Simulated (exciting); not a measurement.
## Cl L₂,₃-edge absorption of HfNCl, all-electron BSE

How far do the exchange and direct terms reshape the Cl L₂,₃ edge of HfNCl?

Program: exciting sodium. Level of theory: X-ray absorption, core-level Bethe-Salpeter equation, exchange and statically screened direct term, Tamm-Dancoff, all-electron LAPW+lo LDA. Results are calculated unless marked as measured.

### 1. The starting structure

It takes space group R-3m (No. 166, trigonal). The conventional cell has a = 3.565 Å, b = 3.565 Å, c = 28.569 Å, α = 90.00°, β = 90.00°, γ = 120.00°. Nearest to Hf lie 4 N at 2.11 to 2.15 Å and 3 Cl at 2.74 Å. Cl has 3 Hf at 2.74 Å nearest. Nearest to N lie 4 Hf at 2.11 to 2.15 Å. Farther neighbours and most contacts between anions are not listed.

Coordinates:

```cif
data_structure
_symmetry_space_group_name_H-M 'P 1'
_symmetry_Int_Tables_number 1
_cell_length_a 9.7430
_cell_length_b 9.7430
_cell_length_c 9.7430
_cell_angle_alpha 21.081
_cell_angle_beta 21.081
_cell_angle_gamma 21.081
_cell_volume 104.79
loop_
_atom_site_label
_atom_site_type_symbol
_atom_site_fract_x
_atom_site_fract_y
_atom_site_fract_z
_atom_site_occupancy
Hf1 Hf 0.12124 0.12124 0.12124 1
Hf2 Hf 0.87876 0.87876 0.87876 1
Cl3 Cl 0.39140 0.39140 0.39140 1
Cl4 Cl 0.60860 0.60860 0.60860 1
N5 N 0.19656 0.19656 0.19656 1
N6 N 0.80344 0.80344 0.80344 1
```

Differences between curves are given as r.m.s. difference over r.m.s. height.

### 2. Ground state

The species files are the program's own, with muffin-tin radii set in the input.

input.xml

```
<input>
  <title>HfNCl</title>
  <structure speciespath="." autormt="false" epslat="1.0e-5">
    <crystal>
      <basevect>3.3680464904 1.9445425478 17.9961600922</basevect>
      <basevect>-3.3680464904 1.9445425478 17.9961600922</basevect>
      <basevect>0.0000000000 -3.8890850957 17.9961600922</basevect>
    </crystal>
    <species speciesfile="Hf.xml" rmt="2.237">
      <atom coord="0.1212365300 0.1212365300 0.1212365300"/>
      <atom coord="0.8787634700 0.8787634700 0.8787634700"/>
    </species>
    <species speciesfile="Cl.xml" rmt="2.300">
      <atom coord="0.3914014500 0.3914014500 0.3914014500"/>
      <atom coord="0.6085985500 0.6085985500 0.6085985500"/>
    </species>
    <species speciesfile="N.xml" rmt="1.622">
      <atom coord="0.1965584600 0.1965584600 0.1965584600"/>
      <atom coord="0.8034415400 0.8034415400 0.8034415400"/>
    </species>
  </structure>
  <groundstate do="fromscratch" xctype="LDA_PW" ngridk="3 3 3" rgkmax="7" gmaxvr="14" nempty="8" swidth="0.001" maxscl="100" epsengy="1e-5"/>
</input>
```

Started as:

```console
$ OMP_NUM_THREADS=1 mpirun -n 4 exciting
```

Output:

```text
EXCITING SODIUM started
********************************************************************************
* Ground-state run starting from atomic densities                              *
********************************************************************************
+ Starting initialization                                                      +
 Lattice vectors (cartesian) :
      3.3680464904      1.9445425478     17.9961600922
     -3.3680464904      1.9445425478     17.9961600922
      0.0000000000     -3.8890850957     17.9961600922
 Reciprocal lattice vectors (cartesian) :
      0.9327640407      0.5385315700      0.1163801106
     -0.9327640407      0.5385315700      0.1163801106
      0.0000000000     -1.0770631400      0.1163801106
 Unit cell volume                           :     707.1745555232
 Brillouin zone volume                      :       0.3507623563
 Species :    1 (Hf)
     parameters loaded from                 :    Hf.xml
     name                                   :    hafnium
     nuclear charge                         :     -72.00000000
     electronic charge                      :      72.00000000
     atomic mass                            :  325367.36570000
     muffin-tin radius                      :       2.23700000
     # of radial points in muffin-tin       :     600
     atomic positions (lattice) :
       1 :   0.00000000  0.00000000  0.00000000
       2 :   0.75752694  0.75752694  0.75752694
 Species :    2 (Cl)
     parameters loaded from                 :    Cl.xml
     name                                   :    chlorine
     nuclear charge                         :     -17.00000000
     electronic charge                      :      17.00000000
     atomic mass                            :   64626.31859000
     muffin-tin radius                      :       2.30000000
     # of radial points in muffin-tin       :     300
     atomic positions (lattice) :
       1 :   0.27016492  0.27016492  0.27016492
       2 :   0.48736202  0.48736202  0.48736202
 Species :    3 (N)
     parameters loaded from                 :    N.xml
     name                                   :    nitrogen
     nuclear charge                         :      -7.00000000
     electronic charge                      :       7.00000000
     atomic mass                            :   25532.72506000
     muffin-tin radius                      :       1.62200000
     # of radial points in muffin-tin       :     250
     atomic positions (lattice) :
       1 :   0.07532193  0.07532193  0.07532193
       2 :   0.68220501  0.68220501  0.68220501
 Total number of atoms per unit cell        :       6
 Spin treatment                             :    spin-unpolarised
 Number of Bravais lattice symmetries       :      12
 Number of crystal symmetries               :      12
 k-point grid                               :       3    3    3
 Total number of k-points                   :       6
 k-point set is reduced with crystal symmetries
 R^MT_min * |G+k|_max (rgkmax)              :       7.00000000
 Species with R^MT_min                      :       3 (N)
 Maximum |G+k| for APW functions            :       4.31565968
 Maximum |G| for potential and density      :      14.00000000
 G-vector grid sizes                        :      90    90    90
 Total number of G-vectors                  :   32595
 Maximum angular momentum used for
     APW functions                          :       8
     computing H and O matrix elements      :       8
     potential and density                  :       8
     inner part of muffin-tin               :       2
 Total nuclear charge                       :    -192.00000000
 Total electronic charge                    :     192.00000000
 Total core charge                          :     116.00000000
 Total valence charge                       :      76.00000000
 Number of empty states                     :       8
 Total number of valence states             :      47
 Maximum Hamiltonian size                   :    1049
 Maximum number of plane-waves              :     979
 Total number of local-orbitals             :      70
 Exchange-correlation type                  :       3
     Perdew-Wang, Phys. Rev. B 45, 13244 (1992)
 Smearing scheme                            :    Gaussian
 Smearing width                             :       0.00100000
 Using multisecant Broyden potential mixing
+ Ending initialization                                                        +
********************************************************************************
* Groundstate module started                                                   *
********************************************************************************
 Output level for this task is set to normal
+ Self-consistent loop started                                                 +
 Density and potential initialised from atomic data
+ SCF iteration number :    1                                                  +
 Total energy                               :    -31191.42420114
 _______________________________________________________________
 Fermi energy                               :         0.17716035
 Kinetic energy                             :     34789.18598245
 Coulomb energy                             :    -65311.95899745
 Exchange energy                            :      -650.15214819
 Correlation energy                         :       -18.49903795
 DOS at Fermi energy (states/Ha/cell)       :         0.00000000
 Electron charges :
     core                                   :       116.00000000
     core leakage                           :         0.00007100
     valence                                :        76.00000000
     interstitial                           :         9.00180829
     charge in muffin-tin spheres :
                  atom     1    Hf          :        68.56542786
                  atom     2    Hf          :        68.56542786
                  atom     3    Cl          :        15.91807295
                  atom     4    Cl          :        15.91807295
                  atom     5     N          :         7.01559505
                  atom     6     N          :         7.01559505
     total charge in muffin-tins            :       182.99819171
     total charge                           :       192.00000000
 Estimated fundamental gap                  :         0.10107666
        valence-band maximum at    5      0.3333  0.3333  0.3333
     conduction-band minimum at    4      0.6667  0.3333  0.0000
[... further iterations ...]
| Convergence targets achieved. Performing final SCF iteration                 +
 Total energy                               :    -31207.25732426
 _______________________________________________________________
 Fermi energy                               :         0.22678416
 Kinetic energy                             :     34781.04945571
 Coulomb energy                             :    -65319.83487946
 Exchange energy                            :      -649.99219167
 Correlation energy                         :       -18.47970885
 DOS at Fermi energy (states/Ha/cell)       :         0.00000000
 Electron charges :
     core                                   :       116.00000000
     core leakage                           :         0.00006934
     valence                                :        76.00000000
     interstitial                           :         9.84372980
     charge in muffin-tin spheres :
                  atom     1    Hf          :        69.02689733
                  atom     2    Hf          :        69.02689733
                  atom     3    Cl          :        15.92498423
                  atom     4    Cl          :        15.92498423
                  atom     5     N          :         6.12625354
                  atom     6     N          :         6.12625354
     total charge in muffin-tins            :       182.15627020
     total charge                           :       192.00000000
 Estimated fundamental gap                  :         0.07892490
        valence-band maximum at    1      0.0000  0.0000  0.0000
     conduction-band minimum at    4      0.6667  0.3333  0.0000
+ Self-consistent loop stopped                                                 +
 STATE.OUT is written
********************************************************************************
* Groundstate module stopped                                                   *
********************************************************************************
 Total time spent (seconds)                 :       161.60
| EXCITING SODIUM stopped                                                      =
```

It took 2.7 min on 4 MPI ranks of Intel Xeon at 2.70GHz, shared host.

The mesh shows a gap of 2.15 eV. Core levels (Dirac, from the valence top):

```
atom  level  energy (eV)
  Cl  1s1/2      -2734.3
  Cl  2s1/2       -244.4
  Cl  2p1/2       -185.4
  Cl  2p3/2       -183.7
```

### 3. A richer basis for the empty states

Each species file gets more local orbitals, built from u and its energy derivative at 0.15 Ha and u at 0.9 Ha.

input.xml is that of step 2.

SPECIES.xml, added lines

```
<lo l="L">  <!-- L = 0, 1, 2, and 3 from Cs on -->
  <wf matchingOrder="0" trialEnergy="0.1500" searchE="false"/>
  <wf matchingOrder="1" trialEnergy="0.1500" searchE="false"/>
  <wf matchingOrder="0" trialEnergy="0.9000" searchE="false"/>
</lo>
```

Started as:

```console
$ OMP_NUM_THREADS=1 mpirun -n 4 exciting
```

Output:

```text
EXCITING SODIUM started
********************************************************************************
* Ground-state run starting from atomic densities                              *
********************************************************************************
+ Starting initialization                                                      +
[... lattice and species ...]
 Spin treatment                             :    spin-unpolarised
 Number of Bravais lattice symmetries       :      12
[...]
valence-band maximum at    1      0.0000  0.0000  0.0000
     conduction-band minimum at    4      0.6667  0.3333  0.0000
+ Self-consistent loop stopped                                                 +
 STATE.OUT is written
********************************************************************************
* Groundstate module stopped                                                   *
********************************************************************************
 Total time spent (seconds)                 :       171.23
| EXCITING SODIUM stopped                                                      =
[key lines of the parts left out:]
Total energy                               :    -31207.25959255
Fermi energy                               :         0.22717859
```

Run time: 2.9 min. Hardware: 4 MPI ranks.

Against the first ground state the total energy moves by -10 meV an atom and the gap by 0.00 eV.

[end of part 1 of 2]

[Banner, clock and machine lines of the logs are left out without a mark of their own.]

[Logs are printed without paths, hosts, clocks, repeated set-up lines and the standing remarks that a program may print on its own settings, such as how far it seeks lower states.]

[Hosts, paths, dates, database ids (printed as entryN), source tags and the programs' standing remarks are cut or masked in the printed files.]
